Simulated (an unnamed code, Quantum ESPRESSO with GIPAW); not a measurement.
# From a shielding tensor to span, skew and asymmetry: 31P in KH2PO4

A GIPAW calculation (PBEsol, plane-wave PAW, Quantum ESPRESSO with GIPAW in a patched development version; no macroscopic shape term) gives this shielding tensor, in ppm and Cartesian axes, for one P site of KH2PO4 (atom 3; PO4, Q0; site symmetry 2):

```
    268.93        0.00       15.33
      0.00      277.81        0.00
      5.08        0.00      268.80
```

The cell is the C222_1 form of a database entry, atoms relaxed, static and at 0 K.

Reference lines, from the same functional and files: 31P: δ = (270.4 − σ) / 1.153, zero at H3PO4 85%, fitted to 9 measured values, from AlPO4, BPO4, CaP2H6O9, CsH2PO4, GaPO4, Li3PO4, Na2PHO4 and NH4H2PO4, with a scatter of 1.1 ppm r.m.s., on σ without the shape term. Kinds of site that fitted badly were split off after the misses were seen, so the scatter is that of the points kept.

**Task.** Find the isotropic shielding, the principal values, span and skew, and the reduced anisotropy and asymmetry, and turn them into shifts.

1. The isotropic value is a third of the trace: (268.93 + 277.81 + 268.80) / 3 = 271.8 ppm.

2. Line positions depend to first order on the symmetric part alone, (σ + σᵀ)/2. The antisymmetric part, at most 5.1 ppm here, drops out. Less the isotropic value, the symmetric part is

```
     -2.92        0.00       10.20
      0.00        5.96        0.00
     10.20        0.00       -3.05
```

3. For this traceless matrix D, let p = tr(D²)/6 = 43.61 and q = det(D)/2 = -284.0. With φ = arccos(q / p^(3/2)) / 3 = 56.84°, the eigenvalues are 2√p cos(φ + 120°·m): 7.2, 6.0 and -13.2. So σ11 = 258.7, σ22 = 277.8 and σ33 = 279.1 ppm.

4. Span Ω = σ33 − σ11 = 20.4 ppm. Skew κ = 3(σ_iso − σ22)/Ω = -0.88.

5. In the Haeberlen order, zz is the value farthest from σ_iso (258.7), yy the nearest (277.8). The reduced anisotropy is σ_zz − σ_iso = -13.2 ppm and η = (σ_yy − σ_xx)/(σ_zz − σ_iso) = 0.10.

6. On the shift scale δ = (270.4 − σ) / 1.153: δ_iso = -1.2 ppm, δ11 = 10.2, δ22 = -6.4, δ33 = -7.5 ppm. From the shielding alone, a static powder pattern of a rigid site has its edges at δ11 and δ33 and its peak at δ22; dipolar coupling to nearby protons would widen it unless decoupled. The line's scatter, 1.1 ppm, is the least error to expect on δ_iso. The slope was fitted to isotropic values, so its use on principal values is an assumption.

Measured cost of this study's runs, whether or not they are used above (PBEsol, KPH2O4, 16 atoms, k-mesh 3×3×4, cutoff 55 Ry), all on 4 MPI ranks of Arm Neoverse V2, shared host:

| program | run | wall time |
| --- | --- | --- |
| Quantum ESPRESSO's pw.x | SCF | 2.4 min |
| Quantum ESPRESSO's gipaw.x | NMR shieldings | 15 min |

Each time is that of one step. Some steps read the files of earlier runs, which need not all be listed here.

[Banner, clock, file and message-heading lines were taken out of the pw.x and gipaw.x logs.]

[Logs are printed without paths, hosts, clocks, repeated set-up lines and the standing remarks that a program may print on its own settings, such as how far it seeks lower states.]

[Hosts, paths, dates, database ids (printed as entryN), source tags and the programs' standing remarks are cut or masked in the printed files.]

[This study's Quantum ESPRESSO runs used a patched development version (8.0dev).]
